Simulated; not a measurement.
# Where Si_C puts its levels in the gap of C (Fd-3m)

Charge states of Si_C in C (Fd-3m), set against the band edges. Model: a cell of 128 host atoms with 1 C taken out and 1 Si put in.

Calculated with an electronic-structure code; place-levels on PBEsol runs: charge-transition levels and formation energies with image-charge correction and potential alignment at the atomic sites; PAW set soft_1.

Experimental background.

For C, diamond (bulk crystal), “Fermi level pinning by defects can explain the large reported carbon 1s binding energy variations in diamond” (2019, arxiv:1902.02958) quotes earlier work: band gap (band gap, experimental literature value) 5.5 eV [literature value quoted in passing in the introduction; temperature not stated].

## 1. Starting point

The cell holds 128 atoms: 127 C and 1 Si. Cell: a = 10.052 Å, b = 10.052 Å, c = 10.052 Å, α = 60.0°, β = 60.0°, γ = 60.0°. It derives from C (space group Fd-3m). Nearest the centre at fractional (0.500, 0.500, 0.500): Si85 at 0.00 Å, C86 at 1.54 Å, C54 at 1.54 Å, C78 at 1.54 Å, C84 at 1.54 Å, C53 at 2.51 Å, C55 at 2.51 Å, C83 at 2.51 Å.

Known beforehand: the electronic dielectric constant, 5.87, and the static one, 5.87, from a response run on this crystal (DFPT, PBEsol) at that run's own cell.

The cell's shortest repeat is 10.1 Å.

## 2. What was run first

A transition level is the Fermi level at which two charge states cost the same, so each charge needs its own total energy, at its own relaxed structure.

Random displacements of about 0.05 Å break the site symmetry at the start, so that the relaxation can reach a distorted minimum if there is one. Forces are taken at one point at (¼, ¼, ¼). The cell holds 1 electron more than the neutral one, with a uniform background that keeps it neutral on the whole. The electron count is odd, so at least one spin is unpaired; this run locks the moment at 1 μB.

The sampling was tested on the host first: at the k-points planned (1x1x1 shifted 0.25 0.25 0.25) its energy lies 0.034 eV an atom from the dense-mesh value, so the final energies take a denser sampling.

One of the inputs; charge, spin and start change from state to state.

The input, qm1_M1.relax/input.yaml:

```yaml
crystal:
  lattice:
    - [0.0, 1.77688093, 1.77688093]
    - [1.77688093, 0.0, 1.77688093]
    - [1.77688093, 1.77688093, 0.0]
  atoms:
    - { symbol: C, position: [0.0, 0.0, 0.0] }
    - { symbol: C, position: [0.25, 0.25, 0.25] }
  supercell: [4, 4, 4]
  defects: [{ substitution: { at: 84, symbol: Si } }]
total_charge: -1
basis:
  ecutwfc: 420
  xc_grid: 2
hamiltonian:
  xc: pbesol
  pseudopotentials: { kind: paw, paw: { folder: soft_1 }, xc_functional: pbe }
kpoints:
  mp_grid: { grid: [1, 1, 1], shift: [0.25, 0.25, 0.25] }
magnetization:
  spin_polarized: true
  initial_magnetization: 1
  spin_locking: { lock_magnetization: hard }
scf:
  occupations: { method: fixed }
  max_iter: 60
output:
  forces: true
  charged_corrections: { epsilon: 5.87, static_epsilon: 5.87 }
relax:
  f_tol: 0.02
  max_steps: 80
  random_displacement: { amplitude: 0.05, seed: 6242 }
checkpoint:
  write: "../qm1_M1.relax.run"
  compress: false
  write_wavefunctions: true
  write_every: 100000
```

Started as:

```console
$ dft run input.yaml --threads 4 --pin off --max-ram 7536MiB --backend cpu --events-out ev --progress --plain --runs-dir out
```

Defect states can disperse in a cell of this size, so the energy is taken again at a 2×2×2 shifted mesh, on the relaxed structure.

The run of this state that the levels use, under PBEsol:

The input, qm1_M1.point/input.yaml:

```yaml
crystal:
  checkpoint: "../qm1_M1.relax.run"
  host: checkpoint
total_charge: -1
basis:
  ecutwfc: 420
  xc_grid: 2
hamiltonian:
  xc: pbesol
  pseudopotentials: { kind: paw, paw: { folder: soft_1 }, xc_functional: pbe }
kpoints:
  mp_grid: { grid: [2, 2, 2], shift: [0.5, 0.5, 0.5] }
magnetization:
  spin_polarized: true
  initial_magnetization: 1
  spin_locking: { lock_magnetization: hard }
scf:
  occupations: { method: fermi_dirac, width: 0.01 }
  max_iter: 60
output:
  forces: true
  eigenvalues: true
  charged_corrections:
    epsilon: 5.87
    static_epsilon: 5.87
    defect_position: [0.5, 0.5, 0.5]
  eigenstates: { localisation: true }
  populations: true
  efg: {}
  band_densities: [{ bands: [v1, v1] }, { bands: [c1, c1] }]
  write_density: true
  write_potential: true
  volumetric_format: npy
checkpoint:
  read: "../qm1_M1.relax.run"
  write: "../qm1_M1.point.run"
  compress: false
  write_wavefunctions: false
  write_every: 100000
```

Relaxations under PBEsol at one point at (¼, ¼, ¼); times on 4 threads of Arm Neoverse V1, shared host:

| charge | moment (μB) | occupations | outcome | steps | largest displacement against the far atoms (Å) | time |
| --- | --- | --- | --- | --- | --- | --- |
| −1 | 1 | fixed | converged | 11 | 0.19 | 5.4 min |
| 0 | 0 | fixed | converged | 6 | 0.18 | 89 s |
| +1 | 1 | fixed | converged | 13 | 0.19 | 6 min |

Single points under PBEsol at a 2×2×2 shifted mesh; times on 4 threads of Arm Neoverse V1, shared host:

| charge | moment (μB) | occupations | outcome | time |
| --- | --- | --- | --- | --- |
| −1 | 1 | fermi-dirac | converged | 5.3 min |
| 0 | 0 | fermi-dirac | converged | 87 s |
| +1 | 1 | fermi-dirac | converged | 4.9 min |

Distances (Å) from Si85 to the nearest atoms after relaxation with PBEsol:

| charge | moment (μB) | 1. | 2. | 3. | 4. | 5. | 6. |
| --- | --- | --- | --- | --- | --- | --- | --- |
| −1 | 1 | C 1.72 | C 1.72 | C 1.73 | C 1.73 | C 2.55 | C 2.55 |
| 0 | 0 | C 1.72 | C 1.72 | C 1.72 | C 1.72 | C 2.56 | C 2.56 |
| +1 | 1 | C 1.72 | C 1.72 | C 1.72 | C 1.73 | C 2.55 | C 2.55 |

## 3. Levels against the band edges, PBEsol

A charged cell interacts with its images and the background, and its potential has another zero than the host's. place-levels removes the first by a point-charge model, screened by the static dielectric constant since the ions have relaxed around the charge, and the second by comparing potentials at atoms far from the defect.

The host is a run of the defect-free crystal in the same cutoffs, grids and k-points, so that basis and sampling errors cancel in part in the differences. The host is run in a cell of 2 atoms on a matching mesh. Its band edges are searched through the zone by a band path, so the gap is smaller than, or equal to, that on the mesh. Chemical potentials are energies per atom of C (diamond) and Si (diamond), run with the same functional and cutoff. Carbon is taken as diamond, which semilocal functionals can put about 0.1 eV an atom over graphite.

The input, levels.point.yaml:

```yaml
host:
  run: host.point.run
states: [qm1_M1.point.run, q0.point.run, qp1_M1.point.run]
geometry_from:
  qm1_M1.point.run: qm1_M1.relax.run
  q0.point.run: q0.relax.run
  qp1_M1.point.run: qp1_M1.relax.run
  host.point.run: host.relax.run
chemical_potentials:
  C:
    energy: -246.668769
    dataset: "<sha256 of the dataset>"
  Si:
    energy: -621.49341
    dataset: <sha256 of the dataset>
epsilon: 5.87
static_epsilon: 5.87
vertical:
  - { from: qm1_M1.point.run, to: qm1_M1.point_neutral.run }
  - { from: qp1_M1.point.run, to: qp1_M1.point_neutral.run }
```

Started as:

```console
$ dft place-levels levels.point.yaml -- --threads 4 --pin off --max-ram 7536MiB
```

Numbers of over 12 decimals in the logs are rounded to 6 here.

The log of the run:

```text
[... repeated set-up lines and file paths are left out, and long positions are rounded to six places ...]
(+1/0) 0.000 eV above the valence edge (-0.538 eV without the band-filling correction), 4.020 eV under the conduction edge
(0/-1) 4.032 eV above the valence edge (+4.545 eV without the band-filling correction), in the conduction band
formation energy of charge +1: +4.421 eV with the Fermi level at the valence edge
formation energy of charge 0: +4.421 eV with the Fermi level at the valence edge
formation energy of charge -1: +8.452 eV with the Fermi level at the valence edge
vertical -1 to 0: no energy, since no alignment is typed
  the change from vertical[0].from (qm1_M1.point.run) to vertical[0].to (qm1_M1.point_neutral.run): by its potential at epsilon 5.87 it stands at 0.529 0.537 0.529, with an rms radius of about 5.6 Å (3.2 3.2 3.2 Å across the planes of the cell's vectors); [...]
vertical +1 to 0: no energy, since no alignment is typed
  the change from vertical[1].from (qp1_M1.point.run) to vertical[1].to (qp1_M1.point_neutral.run): by its potential at epsilon 5.87 it stands at 0.486 0.578 0.577, with an rms radius of about 4.9 Å (3.2 2.6 2.6 Å across the planes of the cell's vectors); [...]
  edges by pbesol, gap 4.020 eV; the host is sampled to repeats of 20.10 Å
  the defect's cells are sampled to repeats of 20.10 Å, like sampling
  charge +1: -31957.0018 eV with its correction of +0.373 eV, at epsilon 5.87, aligned at sites: -0.0228 eV, mean over 41 atomic sites at or beyond 5.03 Å from the defect at [0.5000, 0.5000, 0.5000], with +0.000000 for the charge's moments and without [...]
  charge 0: +0.000 eV for its dipole among its images, +0.000 omitted
  charge -1: -31925.9272 eV with its correction of +0.144 eV, at epsilon 5.87, aligned at sites: +0.2514 eV, mean over 41 atomic sites at or beyond 5.03 Å from the defect at [0.5000, 0.5000, 0.5000], with +0.000000 for the charge's moments and without [...]
  states[0] (qm1_M1.point.run): levels filled in part (TS 0.005 eV): its energy is of no whole electron's
  of states[2] (qp1_M1.point.run): it parts from the run at its places by a charge that spreads by about 3.2 Å along one vector (1.4 Å or more is wide), by its potential at epsilon 5.87, taken for that of held ions (one typed too small widens it), where the [...]
  of states[0] (qm1_M1.point.run): it parts from the run at its places by a charge that spreads by about 3.2 Å along one vector (1.4 Å or more is wide), by its potential at epsilon 5.87, taken for that of held ions (one typed too small widens it), where the [...]
  vertical[0].from (qm1_M1.point.run): levels filled in part (TS 0.005 eV): its energy is of no whole electron's
  of vertical[0].from (qm1_M1.point.run): its moments are held at its close (magnetization.spin_locking), by a field of 0.023 eV a Bohr magneton, and its energy and levels are of the state that this holds: a run that lets them go can end lower; [...]
  of vertical[1].from (qp1_M1.point.run): its moments are held at its close (magnetization.spin_locking), by a field of 0.173 eV a Bohr magneton, and its energy and levels are of the state that this holds: a run that lets them go can end lower; [...]
```

The job ended after 0.57 s (4 threads of Arm Neoverse V1, shared host).

Levels between the charges placed, in eV above the valence top:

|  | gap (eV) | (+1/0) | (0/−1) |
| --- | --- | --- | --- |
| PBEsol | 4.02 | 0.00 | 4.03 |

Corrections by state:

| charge | moment (μB) | image terms and alignment (eV) | band filling (eV) | ε used | over the lowest of its charge, as the program ranks them, band filling apart (eV) |
| --- | --- | --- | --- | --- | --- |
| +1 | 1.0 | 0.373 | -0.538 | 5.87 | 0.000 |
| 0 | 0.0 | 0.000 | - | - | 0.000 |
| −1 | 1.0 | 0.144 | -0.513 | 5.87 | 0.000 |

The charged structures listed were also run neutral, and place-levels reads from each pair, by the potential or the spins, how wide the charge is by which they differ; that can be the carrier of either run.

| charge | rms radius (Å) | spread where it is widest against the cell (Å) | wide from (Å) | reading |
| --- | --- | --- | --- | --- |
| +1 | 4.9 | 3.18 | 1.42 | wide |
| −1 | 5.6 | 3.25 | 1.42 | wide |

The neutral runs of these pairs need not share the spin of the lowest neutral state, and very wide values only mean spread over the cell.

From the program's caveats on the states, each cut to its opening words:

- charge +1 (1 μB), −1 (1 μB): it parts from the run at its places by a charge that spreads by about 3.2 Å along one vector (1.4 Å or more is wide), by its potential at epsilon 5.87, taken [...]
- charge +1 (1 μB): a band-filling correction moves a carrier to the host's band edge, which changes its energy by -0.538 eV
- charge +1 (1 μB): its alignment with the host at atomic sites is doubtful: the mean over the far sites moves by +0.0570 eV from their farther parts to their nearer, more than [...]
- charge +1 (1 μB): its moments are held at its close (magnetization.spin_locking), by a field of 0.173 eV a Bohr magneton, and its energy and levels are of the state that this [...]
- charge −1 (1 μB): a band-filling correction moves a carrier to the host's band edge, which changes its energy by -0.513 eV
- charge −1 (1 μB): its moments are held at its close (magnetization.spin_locking), by a field of 0.023 eV a Bohr magneton, and its energy and levels are of the state that this [...]

Formation energies (eV), elemental references (Δμ(C) = 0.00 eV, Δμ(Si) = 0.00 eV):

| charge | Fermi level at the valence top | at the conduction bottom |
| --- | --- | --- |
| +1 | 4.42 | 8.44 |
| 0 | 4.42 | 4.42 |
| −1 | 8.45 | 4.43 |

## 4. Effect of the sampling

The relaxations' own energies give the levels at their sampling, for comparison.

The input, levels.relax_mesh.yaml:

```yaml
host:
  run: host.relax.run
states: [qm1_M1.relax.run, q0.relax.run, qp1_M1.relax.run]
chemical_potentials:
  C:
    energy: -246.668769
    dataset: "<sha256 of the dataset>"
  Si:
    energy: -621.49341
    dataset: <sha256 of the dataset>
```

Started as:

```console
$ dft place-levels levels.relax_mesh.yaml -- --threads 4 --pin off --max-ram 7536MiB
```

The log of the run:

```text
(+1/0) 0.049 eV beneath the valence edge (-0.351 eV without the band-filling correction), in the valence band
[...]
formation energy of charge +1: +4.489 eV with the Fermi level at the valence edge
formation energy of charge 0: +4.440 eV with the Fermi level at the valence edge
formation energy of charge -1: +8.488 eV with the Fermi level at the valence edge
  edges by pbesol, gap 4.011 eV; the host is sampled to repeats of 10.05 Å
[... the lines on each state left out ...]
```

Elapsed: 0.19 s, on 4 threads.

Levels between neighbouring charges, in eV above the valence top:

|  | gap (eV) | (+1/0) | (0/−1) |
| --- | --- | --- | --- |
| one point at (¼, ¼, ¼) | 4.01 | -0.05 | 4.05 |
| a 2×2×2 shifted mesh | 4.02 | 0.00 | 4.03 |

Going from one point at (¼, ¼, ¼) to a 2×2×2 shifted mesh moves formation energies against the elements by up to 0.07 eV; band-filling terms, which differ between samplings, are in these energies.

## 5. Results

```json
{
 "gap of the host": "4.02 eV (PBEsol)",
 "level (plus 1/0)": "0.00 eV above the valence top (-0.54 eV above the valence top without the band-filling term)",
 "level (0/minus 1)": "4.03 eV above the valence top, past the conduction bottom (4.55 eV above the valence top without the band-filling term)",
 "lowest of the charges placed, just above the valence top (0.02 eV)": "0",
 "lowest of the charges placed, just below the conduction bottom (0.02 eV)": "0",
 "lowest formation energy at mid-gap of the charges run, elemental references": "4.42 eV"
}
```

**Reading.** Of the charges placed (−1, 0 and +1), 0 is the lowest from 0.02 eV above the valence top to 0.02 eV below the conduction bottom, a gap of 4.02 eV. States placed: +1 at 1 μB; 0 at 0 μB; −1 at 1 μB. Other spin states or structures, where not listed, weren't placed. The program finds carriers beyond a band edge of the host and adds a band-filling term at charge −1 (-0.51 eV) and +1 (-0.54 eV); steps to such a charge show no bound level, and a defect level inside a band would be read the same way. Si is taken at its element; compounds, which aren't counted here, bound the chemical potentials and would shift these formation energies. Going from one point at (¼, ¼, ¼) to a 2×2×2 shifted mesh moves formation energies against the elements by up to 0.07 eV; band-filling terms, which differ between samplings, are in these energies. The program doubts the alignment of potentials for at least one state, a sign that the cell is small. What this leaves open: PBEsol makes the gap too small and tends to spread out bound carriers; force components of up to 0.34 eV/Å remain in a run at the final settings.

Calculation against experiment:

| quantity | measured | PBEsol |
| --- | --- | --- |
| band gap (least gap of the host) (eV) | 5.5 | 4.02 (-1.48 eV) |

Measured values from arxiv:1902.02958 (2019).

Verdict: The band gap is off by -1.48 eV: a clear miss. Local and semilocal functionals usually give gaps below the measured ones. Zero-point and thermal motion shift the measured gap.

[Logs are printed without paths, hosts, clocks, repeated set-up lines and the standing remarks that a program may print on its own settings, such as how far it seeks lower states.]

[Hosts, paths, dates, database ids (printed as entryN), source tags and the programs' standing remarks are cut or masked in the printed files.]

[Where a table of states has a column of steps, it counts the stored structures, which are thinned; the runs took as many ionic steps or more.]

[A defect's name tells the site on which it was built; relaxed atoms can leave that site.]

[For some hosts the program warned that the k-mesh of the response run may be too coarse for force constants and the static dielectric constant; such warnings are not shown here.]
